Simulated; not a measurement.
# The gap of RbBr (Fm-3m): a ladder of methods and an error budget, part 2 of 3

Aim: a best estimate of the quasiparticle gap of RbBr (Fm-3m), with each correction and its cost laid out.

Density functionals, hybrids, G0W0, plane waves, PAW. Known limits of the many-body steps: not at the basis limit; no spin-orbit coupling.

So far. Step 7 (PBE0): The gap stands +1.87 eV against PBE. Step 8 (DDH-PBE0): The gap stands +2.97 eV against PBE; the share of exchange is 0.393, one over an ε∞ of 2.5.

The database entry behind the starting cell differs from later determinations by our own check (about 0.5 % short), so it need not match the best structure at ambient conditions.

In doubt: masses and optical values from hybrid runs of this build are listed as unsure (step 13), which bears on the screening that GW takes from such a start.

### 9. Dielectric tensor

The response to a uniform field gives ε∞, a yardstick for the screening that GW builds on its mesh.

This step: dielectric response by perturbation theory, PBE, plane waves, PAW; PAW set soft_1.

File input.yaml:

```yaml
crystal:
  lattice:
    - [0.0, 3.427, 3.427]
    - [3.427, 0.0, 3.427]
    - [3.427, 3.427, 0.0]
  atoms:
    - { symbol: Rb, position: [0.0, 0.0, 0.0] }
    - { symbol: Br, position: [0.5, 0.5, 0.5] }
kpoints:
  mp_grid: { grid: [6, 6, 6] }
hamiltonian:
  xc: pbe
  pseudopotentials: { kind: paw, paw: { folder: soft_1 } }
scf:
  occupations: { method: fixed }
dielectric: {}
```

Command:

```console
dft run input.yaml --threads 24 --pin off --max-ram 82944MiB --backend cuda --events-out ev --progress --plain --runs-dir out --devices 1 --max-vram 78GiB
```

Numbers of over 12 decimals in the logs are rounded to 6 here.

What it wrote:

```text
GPUs: using 1 of 1 available (devices: 1).
[...]
GPU FFT provider: cuFFT
GPU libraries: cuBLAS 13.8.1, cuFFT 12.4.0, cuSOLVER 12.3.2
[...]
Crystal: 2 atoms, lattice volume = 80.496 Å³
Basis set: ecut = 420 eV, 1591 PW (Γ), exchange–correlation on 72×72×72 points (8 copies of the dense FFT grid, shifted against one another)
Bands: 12, of which v1, the nominal top of the filled ones, is band 8 counted from 1 (7 counted from 0)
Symmetry: 48 space group operations
k-points: 30 of 216 (irreducible under 8 space group operations, time reversal used)
[...]
GPU buffer pool allocated for 46656 grid points (all kernels)
[...]
SCF iter   1: F=—  HF=-6054.613738 eV  |F-HF|=—  |Δ(HF+E_count)|=         —  Δρ=2.89e-2  dr2=1.32e0  ethr=3.10e-3  ⟨swp⟩=4.9  Hψ=1952  notcnv=0  defer=53
[...]
SCF iter   8: F=-6054.084585 eV  HF=-6054.084585 eV  |F-HF|=3.64e-12  |Δ(HF+E_count)|=  5.21e-10  Δρ=9.37e-8  dr2=5.49e-12  ethr=1.00e-12  ⟨swp⟩=7.0  Hψ=1774  notcnv=0
SCF 1 converged in 8 iterations: F = -6054.084585 eV  dr2 = 5.49e-12
[...]
the response reads at least the filled bands of the reference SCF and the lowest empty band at each k-point, and that SCF's band table does not vouch for those bands. The notice of the band table in this run's record says why
[...]
DFPT response loops at Γ: preconditioner auto → none (the input reference at scf.mixing.eps_inf says where Resta's filter doesn't serve); β = 0.50; Broyden in place of MSR1
SCF converged after 8 iterations
Free energy (F): -6054.084585 eV
[...]
Internal energy: -6054.084585 eV  (E = F + TS)
E sigma→0 (E₀):  -6054.084585 eV
Fermi energy:    1.245725 eV
[...]
--- Band table (eV; the first three rows and the last of 30) ---
  k-point 0: bands = [... 4 lower, -7.2437, 1.2457, 1.2457, 1.2457, 5.6104, 8.5285, 8.5285, 8.5285]
  k-point 1: bands = [... 4 lower, -7.2317, 0.9422, 1.1513, 1.1513, 6.2506, 8.3946, 8.8561, 8.8561]
  k-point 2: bands = [... 4 lower, -7.2078, 0.4609, 0.9747, 0.9747, 7.4981, 8.5513, 9.7689, 9.7689]
  k-point 29: bands = [... 4 lower, -7.2480, 0.8301, 0.8339, 0.9834, 7.5579, 9.1164, 9.2311, 10.1919]
--- Dielectric response (ions clamped): 1 representative field direction + reference, on 30 of 216 k-points (Σ response iterations 7) ---
  k mesh reduced under 8 symmetry operations, with k and −k counted as one. Each operation leaves every solved perturbation unchanged. A smaller set is not considered because the run solves the response to a homogeneous field
  ε∞ (high-frequency dielectric tensor):
        2.547096    -0.000000    -0.000000
       -0.000000     2.547096    -0.000000
        0.000000     0.000000     2.547096
  Born effective charges Z* (e; rows j = field, columns β = displacement):
    site 0:
         1.15614    0.00000   -0.00000
         0.00000    1.15614    0.00000
         0.00000   -0.00000    1.15614
    site 1:
        -1.15614   -0.00000    0.00000
         0.00000   -1.15614   -0.00000
         0.00000    0.00000   -1.15614
  Z* charge neutrality: 7.831e-5 e pre-enforcement
  k-mesh period / interband length: 29.1 Å / 1.38 Å = 21.11 at k = (0.0000, 0.0000, 0.0000), direct gap 4.365 eV — 14 or more, which is no proof of convergence
```

The job ended after 1.9 s (1 × NVIDIA GB200 (shared by 2 runs) with 24 threads of Arm Neoverse V2, shared host; peak memory 1.1 GiB; 6 s of CPU time).

One over ε∞ averages 0.39, above the quarter of exact exchange in PBE0, which should therefore fall short.

High-frequency dielectric tensor:

```
2.55 0.00 0.00
0.00 2.55 0.00
0.00 0.00 2.55
```

### 10. G0W0, 4×4×4 mesh, 84 empty bands, screening to 60 eV, PAW set soft_1 files

Now the one-shot GW correction: screening in the RPA, then the self-energy of the levels asked for. This step takes PAW set soft_1 files.

This step: G0W0 on PBE, plane waves, PAW; PAW set soft_1.

input.yaml, the sections that differ from step 9:

```yaml
kpoints:
  mp_grid: { grid: [4, 4, 4] }
gw:
  n_empty_bands: 84
  ecut_chi: 60
  qp_bands: [v2, c2]
  qp_kpoints: band_edges
  screening: { model: contour_deformation }
# crystal, hamiltonian, scf: as in step 9
# dielectric: removed
```

What it wrote:

```text
GPUs: using 1 of 1 available (devices: 1).
[...]
GPU FFT provider: cuFFT
GPU libraries: cuBLAS 13.8.1, cuFFT 12.4.0, cuSOLVER 12.3.2
[...]
Crystal: 2 atoms, lattice volume = 80.496 Å³
Basis set: ecut = 420 eV, 1591 PW (Γ)
Bands: 12, of which v1, the nominal top of the filled ones, is band 8 counted from 1 (7 counted from 0)
Symmetry: 48 space group operations
[...]
k-points: 8 of 64
[...]
1    10      8.3956    -3.8680    -3.0122    -7.8106  0.8524     9.3350     9.3260  root
[...]
7     7      0.8994   -18.8953     2.4016   -14.8662  0.8073    -0.7657    -0.7281  root
     7     8      0.8994   -18.8953     2.4016   -14.8662  0.8073    -0.7657    -0.7281  root
     7     9      8.3289    -3.9026    -2.9855    -7.7698  0.8516     9.2189     9.2107  root
     7    10      8.3289    -3.9026    -2.9855    -7.7698  0.8516     9.2189     9.2107  root
[key lines of the parts left out:]
SCF converged after 7 iterations
Free energy (F): -6054.084361 eV
Fermi energy:    1.246185 eV
```

The job ended after 1.8 s (1 × NVIDIA GB200 (shared by 2 runs) with 24 threads; peak memory 1.2 GiB; 4 s of CPU time).

This step gave:

* bands summed: 92
* RPA ε∞ on this mesh (eigenvalues): 2.366, 2.366, 2.366
* plane waves in the screening matrix: 65
* G0W0 gap on the mesh: 6.539 eV
* k of the valence top: 0, 0, 0
* k of the conduction bottom: 0, 0, 0
* starting gap on the mesh: 4.364 eV
* least direct G0W0 gap on the computed points: 6.539 eV

The gap on the mesh goes from 4.36 eV to 6.54 eV, a correction of +2.17 eV. Between the two edge states, bare exchange in place of the xc potential would open the gap by 7.42 eV, and correlation takes back 5.24 eV.

### 11. G0W0, 4×4×4 mesh, 240 empty bands, screening to 120 eV, PAW set soft_1 files

Bands and screening cutoff are moved together, since each hides the error of the other.

input.yaml, as its differences from that of step 10:

```diff
@@ -16,4 +16,4 @@
 gw:
-  n_empty_bands: 84
-  ecut_chi: 60
+  n_empty_bands: 240
+  ecut_chi: 120
   qp_bands: [v2, c2]
```

What it wrote:

```text
GPUs: using 1 of 1 available (devices: 1).
[...]
GPU FFT provider: cuFFT
GPU libraries: cuBLAS 13.8.1, cuFFT 12.4.0, cuSOLVER 12.3.2
[...]
Crystal: 2 atoms, lattice volume = 80.496 Å³
Basis set: ecut = 420 eV, 1591 PW (Γ)
Bands: 12, of which v1, the nominal top of the filled ones, is band 8 counted from 1 (7 counted from 0)
Symmetry: 48 space group operations
[...]
k-points: 8 of 64
[...]
1    10      8.3956    -3.8680    -3.1407    -7.8106  0.8512     9.2040     9.1974  root
[...]
7     7      0.8994   -18.8953     2.1056   -14.8662  0.8026    -1.0792    -1.0242  root
     7     8      0.8994   -18.8953     2.1056   -14.8662  0.8026    -1.0792    -1.0242  root
     7     9      8.3289    -3.9026    -3.1149    -7.7698  0.8504     9.0871     9.0812  root
     7    10      8.3289    -3.9026    -3.1149    -7.7698  0.8504     9.0871     9.0812  root
[key lines of the parts left out:]
SCF converged after 7 iterations
Free energy (F): -6054.084361 eV
Fermi energy:    1.246185 eV
```

The job ended after 2 s (1 × NVIDIA GB200 (shared by 2 runs) with 24 threads; peak memory 1.3 GiB; 6.2 s of CPU time).

Numbers from this step:

- bands summed: 248
- RPA ε∞ on this mesh (eigenvalues): 2.359, 2.359, 2.359
- plane waves in the screening matrix: 259
- G0W0 gap on the mesh: 6.789 eV
- k of the valence top: 0, 0, 0
- k of the conduction bottom: 0, 0, 0
- starting gap on the mesh: 4.364 eV
- least direct G0W0 gap on the computed points: 6.789 eV

Against the run with 4×4×4 mesh, 84 empty bands, screening to 60 eV, PAW set soft_1 files, the gap moves by +0.25 eV.

### 12. G0W0, 4×4×4 mesh, 516 empty bands, screening to 200 eV, PAW set soft_1 files

input.yaml, as its differences from that of step 11:

```diff
@@ -16,4 +16,4 @@
 gw:
-  n_empty_bands: 240
-  ecut_chi: 120
+  n_empty_bands: 516
+  ecut_chi: 200.0
   qp_bands: [v2, c2]
```

What it wrote:

```text
GPUs: using 1 of 1 available (devices: 1).
[...]
GPU FFT provider: cuFFT
GPU libraries: cuBLAS 13.8.1, cuFFT 12.4.0, cuSOLVER 12.3.2
[...]
Crystal: 2 atoms, lattice volume = 80.496 Å³
Basis set: ecut = 420 eV, 1591 PW (Γ)
Bands: 12, of which v1, the nominal top of the filled ones, is band 8 counted from 1 (7 counted from 0)
Symmetry: 48 space group operations
[...]
k-points: 8 of 64
[...]
GPU buffer pool allocated for 46656 grid points (all kernels)
[...]
SCF iter   1: F=—  HF=-6054.613130 eV  |F-HF|=—  |Δ(HF+E_count)|=         —  Δρ=2.89e-2  dr2=1.31e0  ethr=3.10e-3  ⟨swp⟩=6.0  Hψ=540  notcnv=0  defer=14
[...]
SCF iter   7: F=-6054.084361 eV  HF=-6054.084361 eV  |F-HF|=7.59e-10  |Δ(HF+E_count)|=   3.86e-8  Δρ=1.20e-6  dr2=1.55e-9  ethr=6.25e-10  ⟨swp⟩=6.1  Hψ=422  notcnv=0
SCF 1 converged in 7 iterations: F = -6054.084361 eV  dr2 = 1.55e-9
[...]
G₀W₀ screening: q 1/8
[... further progress lines ...]
[...]
SCF converged after 7 iterations
Free energy (F): -6054.084361 eV
[...]
Internal energy: -6054.084361 eV  (E = F + TS)
E sigma→0 (E₀):  -6054.084361 eV
Fermi energy:    1.246185 eV
[...]
--- Band table (eV; the first three rows and the last of 8) ---
  k-point 0: bands = [... 4 lower, -7.2439, 1.2462, 1.2462, 1.2462, 5.6105, 8.5285, 8.5285, 8.5285]
  k-point 1: bands = [... 4 lower, -7.2198, 0.6863, 1.0616, 1.0616, 6.8792, 8.3956, 9.2494, 9.2494]
  k-point 2: bands = [... 4 lower, -7.1960, 0.2589, 0.8921, 0.8921, 8.0609, 8.9659, 10.7362, 10.7362]
  k-point 7: bands = [... 4 lower, -7.2253, 0.7544, 0.8994, 0.8994, 8.3289, 8.3289, 9.5121, 9.8656]
[...]
0     7      1.2462   -19.3628     1.8803   -15.4499  0.8018    -0.8459    -0.7864  root
     0     8      1.2462   -19.3628     1.8803   -15.4499  0.8018    -0.8459    -0.7864  root
     0     9      5.6105    -4.1747    -2.9978    -7.6814  0.8622     6.1213     6.1192  root
     0    10      8.5285    -3.7837    -3.2445    -7.9404  0.8538     9.4489     9.4408  root
     1     7      1.0616   -19.0059     1.9160   -15.0457  0.8007    -1.0452    -0.9826  root
     1     8      1.0616   -19.0059     1.9160   -15.0457  0.8007    -1.0452    -0.9826  root
     1     9      6.8792    -4.9529    -3.0904    -8.6032  0.8544     7.4419     7.4392  root
     1    10      8.3956    -3.8680    -3.1965    -7.8106  0.8509     9.1473     9.1416  root
     2     7      0.8921   -18.7232     1.9573   -14.7087  0.7994    -1.2312    -1.1651  root
     2     8      0.8921   -18.7232     1.9573   -14.7087  0.7994    -1.2312    -1.1651  root
     2     9      8.0609    -3.8024    -3.0611    -7.3799  0.8541     8.5798     8.5772  root
     2    10      8.9659    -5.4324    -3.4047    -9.5912  0.8368     9.7270     9.7200  root
     3     7      1.1478   -19.2301     1.8996   -15.2841  0.8017    -0.9600    -0.8986  root
     3     8      1.1478   -19.2301     1.8996   -15.2841  0.8017    -0.9600    -0.8986  root
     3     9      6.9659    -4.7602    -3.1432    -8.5256  0.8550     7.5914     7.5880  root
     3    10      7.4908    -3.2262    -3.0550    -6.9857  0.8583     8.1997     8.1952  root
     4     7      0.8971   -18.8164     1.9515   -14.7956  0.8005    -1.2385    -1.1723  root
     4     8      0.9895   -18.9722     1.9374   -14.9769  0.8005    -1.1329    -1.0685  root
     4     9      7.7017    -3.5329    -3.0726    -7.2671  0.8557     8.3673     8.3632  root
     4    10      8.5713    -4.9509    -3.3133    -8.9675  0.8454     9.2798     9.2745  root
     5     7      0.9085   -18.7766     1.9560   -14.7639  0.7994    -1.2141    -1.1482  root
     5     8      0.9983   -18.9661     1.9215   -14.9804  0.8018    -1.1299    -1.0659  root
     5     9      7.9928    -4.9005    -3.2189    -8.7704  0.8490     8.6480     8.6438  root
     5    10      8.4154    -3.8981    -3.1771    -7.7622  0.8498     9.1073     9.1024  root
     6     7      1.0880   -19.2291     1.9197   -15.2501  0.8015    -1.0342    -0.9713  root
     6     8      1.0880   -19.2291     1.9197   -15.2501  0.8015    -1.0342    -0.9713  root
     6     9      6.8584    -3.1051    -2.9553    -6.6938  0.8608     7.4952     7.4918  root
     6    10      8.3789    -4.4545    -3.3503    -8.6306  0.8540     9.2111     9.2048  root
     7     7      0.8994   -18.8953     1.9476   -14.8662  0.8017    -1.2486    -1.1822  root
     7     8      0.8994   -18.8953     1.9476   -14.8662  0.8017    -1.2486    -1.1822  root
     7     9      8.3289    -3.9026    -3.1730    -7.7698  0.8501     9.0282     9.0232  root
     7    10      8.3289    -3.9026    -3.1730    -7.7698  0.8501     9.0282     9.0232  root
```

The job ended after 4.9 s (1 × NVIDIA GB200 (shared by 2 runs) with 24 threads; peak memory 1.8 GiB; 12 s of CPU time).

Numbers from this step:

```
bands summed                                 : 524
RPA ε∞ on this mesh (eigenvalues)            : 2.358, 2.358, 2.358
plane waves in the screening matrix          : 531
q-points in the mesh                         : 64
G0W0 gap on the mesh                         : 6.906 eV
k of the valence top                         : 0, 0, 0
k of the conduction bottom                   : 0, 0, 0
starting gap on the mesh                     : 4.364 eV
Z at the valence top                         : 0.8018
Z at the conduction bottom                   : 0.8622
least direct G0W0 gap on the computed points : 6.906 eV
```

Against the run with 4×4×4 mesh, 240 empty bands, screening to 120 eV, PAW set soft_1 files, the gap moves by +0.12 eV.

Limits: finite bands, cutoff and mesh; no spin-orbit coupling. v1 is the top filled band, c1 the lowest empty one. The levels before and after the correction (eV, zero at the valence-band top of each column):

|  | conduction bottom | valence top |
| --- | --- | --- |
| Kohn-Sham | 4.36 | 0.00 |
| G0W0 | 6.91 | 0.00 |

|  | level | occupation | energy (eV) |
| --- | --- | --- | --- |
| Kohn-Sham | Γ v2-v1 | 2 | 0.000 |
| Kohn-Sham | Γ c1 | 0 | 4.364 |
| Kohn-Sham | Γ c2 | 0 | 7.282 |
| G0W0 | Γ v2-v1 | 2 | 0.000 |
| G0W0 | Γ c1 | 0 | 6.906 |
| G0W0 | Γ c2 | 0 | 10.227 |

The parts of the quasiparticle energy at the two band edges (eV; QP = start + Σx + Σc − Vxc):

| run | edge | start | Σx | Σc | Vxc | Z | QP |
| --- | --- | --- | --- | --- | --- | --- | --- |
| 92 bands | valence top | 1.25 | -19.36 | 2.37 | -15.45 | 0.81 | -0.30 |
| 92 bands | conduction bottom | 5.61 | -4.17 | -2.88 | -7.68 | 0.86 | 6.24 |
| 248 bands | valence top | 1.25 | -19.36 | 2.05 | -15.45 | 0.80 | -0.62 |
| 248 bands | conduction bottom | 5.61 | -4.17 | -2.95 | -7.68 | 0.86 | 6.17 |
| 524 bands | valence top | 1.25 | -19.36 | 1.88 | -15.45 | 0.80 | -0.79 |
| 524 bands | conduction bottom | 5.61 | -4.17 | -3.00 | -7.68 | 0.86 | 6.12 |

### 13. G0W0@HSE06, 4×4×4 mesh, 240 empty bands, screening to 120 eV, PAW set soft_1 files

The same correction from a different start measures what one shot leaves open. Bands and cutoff differ from the step before, so it is read against an earlier run that matches them.

This step: G0W0 on HSE06, plane waves, PAW; PAW set soft_1.

input.yaml, as its differences from that of step 12:

```diff
@@ -11,3 +11,3 @@
 hamiltonian:
-  xc: pbe
+  xc: hse06
   pseudopotentials: { kind: paw, paw: { folder: soft_1 } }
@@ -16,4 +16,4 @@
 gw:
-  n_empty_bands: 516
-  ecut_chi: 200.0
+  n_empty_bands: 240
+  ecut_chi: 120
   qp_bands: [v2, c2]
```

What it wrote:

```text
GPUs: using 1 of 1 available (devices: 1).
[...]
Crystal: 2 atoms, lattice volume = 80.496 Å³
Basis set: ecut = 420 eV, 1591 PW (Γ)
Bands: 12, of which v1, the nominal top of the filled ones, is band 8 counted from 1 (7 counted from 0)
Symmetry: 48 space group operations
[...]
k-points: 8 of 64
[...]
1     9      7.1913    -4.6528    -2.8437    -8.0312  0.8753     7.7279     7.7261  root
     1    10      8.7435    -3.6312    -2.9095    -7.1886  0.8727     9.3946     9.3915  root
[...]
7     7      0.0199   -18.9565     1.7487   -15.8348  0.8304    -1.3714    -1.3531  root
     7     8      0.0199   -18.9565     1.7487   -15.8348  0.8304    -1.3714    -1.3531  root
     7     9      8.6602    -3.6641    -2.8872    -7.1642  0.8721     9.2760     9.2732  root
     7    10      8.6602    -3.6641    -2.8872    -7.1642  0.8721     9.2760     9.2732  root
[key lines of the parts left out:]
Free energy (F): -6058.583015 eV
Fermi energy:    0.385346 eV
```

The job ended after 6.8 s (1 × NVIDIA GB200 (shared by 2 runs) with 24 threads; peak memory 1.2 GiB; 24 s of CPU time).

Numbers from this step:

| Property | Result |
| --- | --- |
| bands summed | 248 |
| RPA ε∞ on this mesh (eigenvalues) | 2.144, 2.144, 2.144 |
| plane waves in the screening matrix | 259 |
| G0W0 gap on the mesh | 7.324 eV |
| k of the valence top | 0, 0, 0 |
| k of the conduction bottom | 0, 0, 0 |
| starting gap on the mesh | 5.521 eV |
| least direct G0W0 gap on the computed points | 7.324 eV |

Against the run with 4×4×4 mesh, 240 empty bands, screening to 120 eV, PAW set soft_1 files on PBE, the gap moves by +0.54 eV, while the start moved by +1.16 eV.

### 14. G0W0@PBE, 4×4×4 mesh, 240 empty bands, screening to 120 eV, plasmon pole, PAW set soft_1 files

A plasmon pole stands in for the full frequency dependence of the screening; this run shows what that costs in accuracy.

This step: G0W0 on PBE, plane waves, PAW; PAW set soft_1.

input.yaml, as its differences from that of step 13:

```diff
@@ -11,3 +11,3 @@
 hamiltonian:
-  xc: hse06
+  xc: pbe
   pseudopotentials: { kind: paw, paw: { folder: soft_1 } }
@@ -20,2 +20,2 @@
   qp_kpoints: band_edges
-  screening: { model: contour_deformation }
+  screening: { model: godby_needs }
```

What it wrote:

```text
GPUs: using 1 of 1 available (devices: 1).
[...]
GPU FFT provider: cuFFT
GPU libraries: cuBLAS 13.8.1, cuFFT 12.4.0, cuSOLVER 12.3.2
[...]
Crystal: 2 atoms, lattice volume = 80.496 Å³
Basis set: ecut = 420 eV, 1591 PW (Γ)
Bands: 12, of which v1, the nominal top of the filled ones, is band 8 counted from 1 (7 counted from 0)
Symmetry: 48 space group operations
[...]
k-points: 8 of 64
[...]
1    10      8.3956    -3.8680    -3.1040    -7.8106  0.8602     9.2388     9.2341  root
[...]
7     7      0.8994   -18.8953     2.1149   -14.8662  0.8142    -1.0434    -1.0147  root
     7     8      0.8994   -18.8953     2.1149   -14.8662  0.8142    -1.0434    -1.0147  root
     7     9      8.3289    -3.9026    -3.0796    -7.7698  0.8596     9.1204     9.1166  root
     7    10      8.3289    -3.9026    -3.0796    -7.7698  0.8596     9.1204     9.1166  root
[key lines of the parts left out:]
SCF converged after 7 iterations
Free energy (F): -6054.084361 eV
Fermi energy:    1.246185 eV
```

Wall time 2.7 s (1 × NVIDIA GB200 (shared by 2 runs) with 24 threads); peak memory 1.3 GiB.

Numbers from this step:

```yaml
bands_summed: 248
plasmon_pole_fit_frequency: 16.56 eV
rpa_eps_infinity_on_this_mesh_eigenvalues: 2.359, 2.359, 2.359
plane_waves_in_the_screening_matrix: 259
g0w0_gap_on_the_mesh: 6.788 eV
k_of_the_valence_top: 0, 0, 0
k_of_the_conduction_bottom: 0, 0, 0
starting_gap_on_the_mesh: 4.364 eV
least_direct_g0w0_gap_on_the_computed_points: 6.788 eV
```

Against the run with 4×4×4 mesh, 240 empty bands, screening to 120 eV, PAW set soft_1 files, the gap moves by −0.0004 eV.

(Part 2 of 3 ends here.)

[Paths, hosts, dates, memory and timing lines, banners, echoed tables and standing remarks are left out of the program output.]

[Logs are printed without paths, hosts, clocks, repeated set-up lines and the standing remarks that a program may print on its own settings, such as how far it seeks lower states.]

[Runs of the session that timed out or met a known fault of the program may be left out.]

[Cells called generated may have been cut or substituted from an entry of the Crystallography Open Database or the Materials Project.]

[Hosts, paths, dates, database ids (printed as entryN), source tags and the programs' standing remarks are cut or masked in the printed files.]
